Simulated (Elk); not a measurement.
# Cost against accuracy in the optics of NaYbS2

Settings are changed, step by step, from a base run on NaYbS2.

Main program and level: Elk 11.2.3 (patched build); DFT, PBE, all-electron APW+lo, Dirac cores, scalar-relativistic bands, independent-particle optical response without local fields.

## (1) Set-up

The structure is trigonal, space group R-3m (No. 166). Conventional cell: a = 3.901 Å, b = 3.901 Å, c = 19.736 Å, α = 90.00°, β = 90.00°, γ = 120.00°. Yb has 6 S at 2.71 Å nearest. Nearest to S lie 3 Yb at 2.71 Å and 3 Na at 2.88 Å. Nearest to Na lie 6 S at 2.88 Å. Farther neighbours and most contacts between anions are not listed.

Structure file:

```cif
data_structure
_symmetry_space_group_name_H-M 'R-3m:H'
_symmetry_Int_Tables_number 166
_cell_length_a 3.9012
_cell_length_b 3.9012
_cell_length_c 19.7360
_cell_angle_alpha 90.000
_cell_angle_beta 90.000
_cell_angle_gamma 120.000
_cell_volume 260.13
loop_
_atom_site_label
_atom_site_type_symbol
_atom_site_symmetry_multiplicity
_atom_site_Wyckoff_symbol
_atom_site_fract_x
_atom_site_fract_y
_atom_site_fract_z
_atom_site_occupancy
Yb1 Yb 3 a 0.00000 0.00000 0.00000 1
S1 S 6 c 0.00000 0.00000 0.74277 1
Na1 Na 3 b 0.66667 0.33333 0.83333 1
```

## (2) Ground state

The self-consistent density comes first; it also tells whether there is a gap, which decides the occupations and the need for a Drude term.

This step: DFT, PBE, all-electron APW+lo, Dirac cores, scalar-relativistic bands, ground state (Elk 11.2.3 (patched build)).

The input, elk.in:

```
tasks
  0
  120

xctype
  20

nempty
  8

lorbcnd
  .true.

rgkmax
  7.0

spinpol
  .true.

reducebf
  0.5

swidth
  0.0018375

maxscl
  100

epsengy
  1e-05

sppath
  './'

avec
  3.6860997787 2.1281706995 12.4318782653
  -3.6860997787 2.1281706995 12.4318782653
  0.0000000000 -4.2563413990 12.4318782653

atoms
  3
  'Yb.in'
  1
  0.0000000000 0.0000000000 0.0000000000   0.000 0.000 1.000
  'S.in'
  2
  0.7427700000 0.7427700000 0.7427700000   0.000 0.000 0.000
  0.2572300000 0.2572300000 0.2572300000   0.000 0.000 0.000
  'Na.in'
  1
  0.5000000000 0.5000000000 0.5000000000   0.000 0.000 0.000

ngridk
  6 6 6

vkloff
  0.5000 0.5000 0.5000
```

Started as:

```bash
$ OMP_NUM_THREADS=2 elk
```

Numbers of over 12 decimals in the logs are rounded to 6 here.

The program printed:

```text
┌─────────────────────────┐
│ Elk code version 11.2.3 │
└─────────────────────────┘

All units are atomic (Hartree, Bohr, etc.)

┌─────────────────────────────────────────────────┐
│ Ground-state run starting from atomic densities │
└─────────────────────────────────────────────────┘

Lattice vectors :
   3.686099779       2.128170700       12.43187827
  -3.686099779       2.128170700       12.43187827
   0.000000000      -4.256341399       12.43187827

Reciprocal lattice vectors :
  0.8522809588      0.4920646410      0.1684697242
[...]
total calculated charge     :    112.9973822
 total charge                :    113.0000000
 error                       :   0.2617848910E-02

Moments :
 interstitial                :   0.5361605312E-01
 muffin-tins
  species : 1 (Yb)
[...]
species : 2 (S)
[...]
atom 2                    :   0.6560754309E-01
  species : 3 (Na)
   atom 1                    :   0.1461477154E-02
 total in muffin-tins        :   0.6393270027
 total moment                :   0.6929430558

┌──────────────────────────────┐
│ Self-consistent loop stopped │
└──────────────────────────────┘

Wrote STATE.OUT
[key lines of the parts left out:]
total energy                :     -15036.987303823
```

Elapsed: 4.3 min, on 2 threads of Arm Neoverse V2, shared host; peak memory 0.3 GiB; 8.3 min of CPU time.

This step gave:

```
total energy           : -15037 Ha
Fermi energy           : 3.305 eV
DOS at the Fermi level : 5.728 states/eV/cell
total moment           : 0.6929 μB
```

There are states at the Fermi level within the smearing, so the occupations stay smeared and the carriers get a Drude term.

## (3) Independent particles

The spectrum is a sum over vertical transitions between filled and empty bands at the fixed density, so many empty bands are needed.

This step: DFT, PBE, all-electron APW+lo, Dirac cores, scalar-relativistic bands, independent-particle optical response without local fields (Elk 11.2.3 (patched build)).

Edit elk.in of step 2 so:

```diff
@@ -1,4 +1,10 @@
 tasks
-  0
-  120
+  121
+
+optcomp
+  1 1
+  3 3
+
+intraband
+  .true.
 
@@ -23,9 +29,7 @@
 swidth
-  0.0018375
+  0.0073499
 
-maxscl
-  100
-
-epsengy
-  1e-05
+wplot
+  400 100 0
+  0.0 0.55124
 
@@ -43,3 +47,3 @@
   1
-  0.0000000000 0.0000000000 0.0000000000   0.000 0.000 1.000
+  0.0000000000 0.0000000000 0.0000000000   0.000 0.000 0.001
   'S.in'
```

Started as:

```bash
$ OMP_NUM_THREADS=2 elk
```

The program printed:

```text
┌─────────────────────────────────┐
│ Elk code version 11.2.3 started │
└─────────────────────────────────┘

Info(readinput): the functional depends on the density's gradient
 muffin-tin radial points multiplied by    2.00000
 (not where nrmtscf is given)

┌────────────────────┐
│ Current task : 121 │
└────────────────────┘

Warning(init1): few empty states an atom for a second variation :    8.000000000
 they are its basis, with spin, DFT+U, afieldc (12 by default), in Hartree-Fock and RDMFT; 30 and more for pressures

Info(dielectric):
 dielectric tensor written to EPSILON_ij.OUT
 optical conductivity written to SIGMA_ij.OUT
 plasma frequency written to PLASMA_ij.OUT
 for components
  i = 1, j = 1
  i = 3, j = 3

┌──────────────────┐
│ Elk code stopped │
└──────────────────┘
```

Elapsed: 7.9 s, on 2 threads; peak memory 0.06 GiB; 16 s of CPU time.

Read-outs, printed or worked out from the files:

* Drude plasma energy, first axis: 1.581 eV

The Im ε has structure finer than the step of the table below, so its rows give means over 0.5 eV, whole bins alone (the curve runs from 0.3 to 15.0 eV). Peaks (eV: height): E ∥ x 7.69: 7.09; E ∥ z 1.65: 4.33, 6.71: 7.21.

Sum at mesh points, not converged in k. Table of Im ε by photon energy; means over each step:

```
photon energy (eV)  E ∥ x  E ∥ z
               1.0   3.58   2.05
               1.5   3.00   3.75
               2.0   1.41   2.41
               2.5  0.944   1.51
               3.0   1.81   1.61
               3.5   2.92   1.68
               4.0   3.51   2.32
               4.5   3.44   3.01
               5.0   3.57   3.68
               5.5   3.92   4.65
               6.0   4.50   5.32
               6.5   5.65   6.58
               7.0   6.50   6.26
               7.5   6.61   6.32
               8.0   6.58   5.75
               8.5   5.20   5.22
               9.0   4.14   4.37
               9.5   2.90   3.02
              10.0   2.35   2.79
              10.5   2.40   2.94
              11.0   2.09   2.25
              11.5   1.91   1.77
              12.0   1.68   1.46
              12.5   1.27   1.10
              13.0   1.02  0.940
              13.5  0.916  0.919
              14.0  0.753  0.778
              14.5  0.665  0.791
```

## (4) RPA with local fields

Local fields let the induced charge screen the field inside the cell, which as a rule lowers ε, most along directions where the density is uneven.

This step: DFT, PBE, all-electron APW+lo, Dirac cores, scalar-relativistic bands, RPA, optical limit (Elk 11.2.3 (patched build)).

Edit elk.in of step 3 so:

```diff
@@ -1,3 +1,9 @@
 tasks
-  121
+  320
+
+fxctype
+  1
+
+gmaxrf
+  2
```

Started as:

```bash
$ OMP_NUM_THREADS=2 elk
```

The program printed:

```text

```

Elapsed: 11 min, on 2 threads; peak memory 0.28 GiB.

The run was cut off at its time limit.

## (5) Broadening, 0.5 eV

In Elk the same width broadens the lines, damps the carriers and smears the Fermi surface, so the Drude weight can move with it.

This step: DFT, PBE, all-electron APW+lo, Dirac cores, scalar-relativistic bands, independent-particle optical response without local fields (Elk 11.2.3 (patched build)).

Edit elk.in of step 4 so:

```diff
@@ -1,9 +1,3 @@
 tasks
-  320
-
-fxctype
-  1
-
-gmaxrf
-  2
+  121
 
@@ -35,3 +29,3 @@
 swidth
-  0.0073499
+  0.0183747
```

Started as:

```bash
$ OMP_NUM_THREADS=2 elk
```

The program printed:

```text
┌─────────────────────────────────┐
│ Elk code version 11.2.3 started │
└─────────────────────────────────┘

Info(readinput): the functional depends on the density's gradient
 muffin-tin radial points multiplied by    2.00000
 (not where nrmtscf is given)

┌────────────────────┐
│ Current task : 121 │
└────────────────────┘

Warning(init1): few empty states an atom for a second variation :    8.000000000
 they are its basis, with spin, DFT+U, afieldc (12 by default), in Hartree-Fock and RDMFT; 30 and more for pressures

Info(dielectric):
 dielectric tensor written to EPSILON_ij.OUT
 optical conductivity written to SIGMA_ij.OUT
 plasma frequency written to PLASMA_ij.OUT
 for components
  i = 1, j = 1
  i = 3, j = 3

┌──────────────────┐
│ Elk code stopped │
└──────────────────┘
```

The job ended after 7.9 s (2 threads; peak memory 0.06 GiB; 16 s of CPU time).

Read-outs, printed or worked out from the files:

```
Drude plasma energy, first axis : 1.551 eV
```

The runs together, line E ∥ x. The Im ε, E ∥ x by photon energy; read off at these points:

```
photon energy (eV)  base run  broadening, 0.5 eV
              0.50      10.8                8.80
              1.00      3.52                3.79
              1.50      3.20                2.69
              2.00      1.29                1.78
              2.50     0.894                1.48
              3.00      1.79                1.98
              3.50      2.98                2.70
              4.00      3.62                3.18
              4.50      3.42                3.33
              5.00      3.57                3.53
              5.50      3.85                3.88
              6.00      4.53                4.40
              6.50      5.69                5.17
              7.00      6.52                5.75
              7.50      6.48                5.90
              7.65      7.04                5.93
              7.69      7.09                5.92
              8.00      6.49                5.72
              8.50      5.07                4.85
              9.00      4.25                3.95
              9.50      2.87                3.07
             10.00      2.32                2.56
             10.50      2.42                2.37
             11.00      2.09                2.11
             11.50      1.94                1.89
             12.00      1.67                1.66
             12.50      1.26                1.35
             13.00      1.03                1.12
             13.50     0.924               0.973
             14.00     0.747               0.830
             14.50     0.658               0.734
```

The Drude plasma energy along the first axis goes from 1.58 to 1.55 eV, at about the same cost with the bands' step included (this step alone took 7.9 s, against 7.9 s).

## (6) Loss at larger momentum

At finite momentum transfer the loss function −Im 1/ε shows plasmons and single-particle transitions.

This step: DFT, PBE, all-electron APW+lo, Dirac cores, scalar-relativistic bands, RPA, finite momentum transfer (Elk 11.2.3 (patched build)).

Edit elk.in of step 5 so:

```diff
@@ -1,10 +1,12 @@
 tasks
-  121
+  320
 
-optcomp
-  1 1
-  3 3
+fxctype
+  1
 
-intraband
-  .true.
+gmaxrf
+  2
+
+vecql
+  1.5000000000 0.0000000000 0.0000000000
 
@@ -29,3 +31,3 @@
 swidth
-  0.0183747
+  0.0073499
 
@@ -33,3 +35,3 @@
   400 100 0
-  0.0 0.55124
+  0.0 1.46997
```

Started as:

```bash
$ OMP_NUM_THREADS=2 elk
```

The program printed:

```text

```

The job ended after 11 min (2 threads; peak memory 0.29 GiB).

The run was cut off at its time limit.

## (7) Ground state for the next step

The next step needs wave functions with its own mesh, basis or number of states, so the ground state is restarted with them.

This step: DFT, PBE, all-electron APW+lo, Dirac cores, scalar-relativistic bands, ground state (Elk 11.2.3 (patched build)).

Edit elk.in of step 6 so:

```diff
@@ -1,12 +1,4 @@
 tasks
-  320
-
-fxctype
   1
-
-gmaxrf
-  2
-
-vecql
-  1.5000000000 0.0000000000 0.0000000000
+  120
 
@@ -31,7 +23,9 @@
 swidth
-  0.0073499
+  0.0018375
 
-wplot
-  400 100 0
-  0.0 1.46997
+maxscl
+  100
+
+epsengy
+  1e-05
 
@@ -59,3 +53,3 @@
 ngridk
-  6 6 6
+  4 4 4
```

Started as:

```bash
$ OMP_NUM_THREADS=2 elk
```

The program printed:

```text
 │
└──────────────────┘

Energies :
 Fermi                       :     0.123370
 sum of occupied eigenvalues :     -9145.1507783611
 electron kinetic            :      16603.401575341
 core electron kinetic       :      16082.510497000
 Coulomb                     :     -31280.025973523
 Coulomb potential           :     -25278.274061910
 nuclear-nuclear             :     -1066.5468170450
 electron-nuclear            :     -35167.279285970
 Hartree                     :      4953.8001294919
[...]
total calculated charge     :    112.9973711
 total charge                :    113.0000000
 error                       :   0.2628904964E-02

Moments :
 interstitial                :   0.6257298014E-01
 muffin-tins
  species : 1 (Yb)
[...]
species : 2 (S)
[...]
atom 2                    :   0.7777813453E-01
  species : 3 (Na)
   atom 1                    :   0.1614129897E-02
 total in muffin-tins        :   0.6792138637
 total moment                :   0.7417868438

┌──────────────────────────────┐
│ Self-consistent loop stopped │
└──────────────────────────────┘

Wrote STATE.OUT
[key lines of the parts left out:]
total energy                :     -15036.987495830
```

Run time: 48 s. Hardware: 2 threads; peak memory 0.28 GiB; 90 s of CPU time.

This step gave:

| Property | Result |
| --- | --- |
| Fermi energy | 3.357 eV |
| DOS at the Fermi level | 4.393 states/eV/cell |
| total moment | 0.7418 μB |

## (8) Coarser mesh, 4×4×4

The spectrum is a sum over the zone, so the mesh is the first thing to converge.

This step: DFT, PBE, all-electron APW+lo, Dirac cores, scalar-relativistic bands, independent-particle optical response without local fields (Elk 11.2.3 (patched build)).

Edit elk.in of step 7 so:

```diff
@@ -1,4 +1,10 @@
 tasks
-  1
-  120
+  121
+
+optcomp
+  1 1
+  3 3
+
+intraband
+  .true.
 
@@ -23,9 +29,7 @@
 swidth
-  0.0018375
+  0.0073499
 
-maxscl
-  100
-
-epsengy
-  1e-05
+wplot
+  400 100 0
+  0.0 0.55124
```

Started as:

```bash
$ OMP_NUM_THREADS=2 elk
```

The program printed:

```text
┌─────────────────────────────────┐
│ Elk code version 11.2.3 started │
└─────────────────────────────────┘

Info(readinput): the functional depends on the density's gradient
 muffin-tin radial points multiplied by    2.00000
 (not where nrmtscf is given)

┌────────────────────┐
│ Current task : 121 │
└────────────────────┘

Warning(init1): few empty states an atom for a second variation :    8.000000000
 they are its basis, with spin, DFT+U, afieldc (12 by default), in Hartree-Fock and RDMFT; 30 and more for pressures

Info(dielectric):
 dielectric tensor written to EPSILON_ij.OUT
 optical conductivity written to SIGMA_ij.OUT
 plasma frequency written to PLASMA_ij.OUT
 for components
  i = 1, j = 1
  i = 3, j = 3

┌──────────────────┐
│ Elk code stopped │
└──────────────────┘
```

The job ended after 3.3 s (2 threads; peak memory 0.06 GiB; 6.7 s of CPU time).

Numbers from this step:

| Item | Value |
| --- | --- |
| Drude plasma energy, first axis | 1.312 eV |

The sum runs over mesh points 0.47 Å⁻¹ apart with no interpolation, so peaks are partly noise of the mesh, and the Drude plasma energy, a sum over the Fermi surface, isn't converged.

The Im ε, E ∥ x has structure finer than the step of the table below, so its rows give means over 0.5 eV, whole bins alone (the curve runs from 0.3 to 15.0 eV). Peaks (eV: height): base run 7.69: 7.09; coarser mesh, 4×4×4 3.75: 5.03, 7.09: 7.18.

The runs together, line E ∥ x. The Im ε, E ∥ x by photon energy; means over each step:

```
photon energy (eV)  base run  coarser mesh, 4×4×4
               1.0      3.58                 2.82
               1.5      3.00                 2.20
               2.0      1.41                 1.39
               2.5     0.944                 1.19
               3.0      1.81                 2.50
               3.5      2.92                 4.16
               4.0      3.51                 4.28
               4.5      3.44                 3.99
               5.0      3.57                 3.64
               5.5      3.92                 3.63
               6.0      4.50                 4.12
               6.5      5.65                 5.09
               7.0      6.50                 6.70
               7.5      6.61                 6.78
               8.0      6.58                 6.62
               8.5      5.20                 5.29
               9.0      4.14                 3.81
               9.5      2.90                 3.16
              10.0      2.35                 2.50
              10.5      2.40                 2.22
              11.0      2.09                 2.18
              11.5      1.91                 1.68
              12.0      1.68                 1.56
              12.5      1.27                 1.46
              13.0      1.02                 1.28
              13.5     0.916                0.920
              14.0     0.753                0.706
              14.5     0.665                0.636
```

The Drude plasma energy along the first axis goes from 1.58 to 1.31 eV, in 19 % of the base run's time with the bands' step included (this step alone took 3.3 s, against 7.9 s). Some of the saving comes from restarting its ground state from the converged density.

## (9) Cost and result

Missteps, static runs and runs along another axis are left out of this table.

Times include the step that made the bands; memory is that of the last step alone.

Times are for 2 threads of Arm Neoverse V2, shared host. Results by setting:

```
no.                    run  Drude plasma energy, first axis (eV)     time  memory (GiB)
  1  independent particles                                 1.581  4.4 min          0.06
  2     broadening, 0.5 eV                                 1.551  4.4 min          0.06
  3    coarser mesh, 4×4×4                                 1.312     51 s          0.06
```

## (10) What came out

```
Drude plasma energy, first axis : 1.58 eV
```

The Drude plasma energy along the first axis moves most in “coarser mesh, 4×4×4” (-17 %) and “broadening, 0.5 eV” (-2 %). Along x the bare Drude plasma energy is 1.6 eV; Re ε first rises through zero at 0.73 eV, far lower, because interband transitions screen the carriers. Im ε is 4.9 there, so the loss peak at that energy is weak. Across the runs of step 9 the Drude plasma energy, first axis runs from 1.31 eV (coarser mesh, 4×4×4) to 1.58 eV (independent particles), while the wall time spans a factor of 5.2. The carriers' damping of 0.2 eV is typed, not computed; at 0.8 eV the carriers give 22 % of Im ε along the first axis; the rest comes from the sum over bands, which at low energy also holds close bands and the noise of the mesh. Open f shells are treated without a Hubbard term, which puts f bands too near the Fermi level. Spin-orbit coupling is left out although heavy atoms are present. The magnetic state comes from one start and need not be the lowest. In the base run the sum runs over mesh points 0.31 Å⁻¹ apart with no interpolation, so peaks are partly noise of the mesh, and the Drude plasma energy, a sum over the Fermi surface, isn't converged. Besides steps told in other documents, this task had 2 steps that ran out of time and 1 run with a known fault of program or setting; those not told in a step above aren't shown.

[Machine, clock and banner lines and Python warnings are left out of the logs.]

[Logs are printed without paths, hosts, clocks, repeated set-up lines and the standing remarks that a program may print on its own settings, such as how far it seeks lower states.]

[Hosts, paths, dates, database ids (printed as entryN), source tags and the programs' standing remarks are cut or masked in the printed files.]
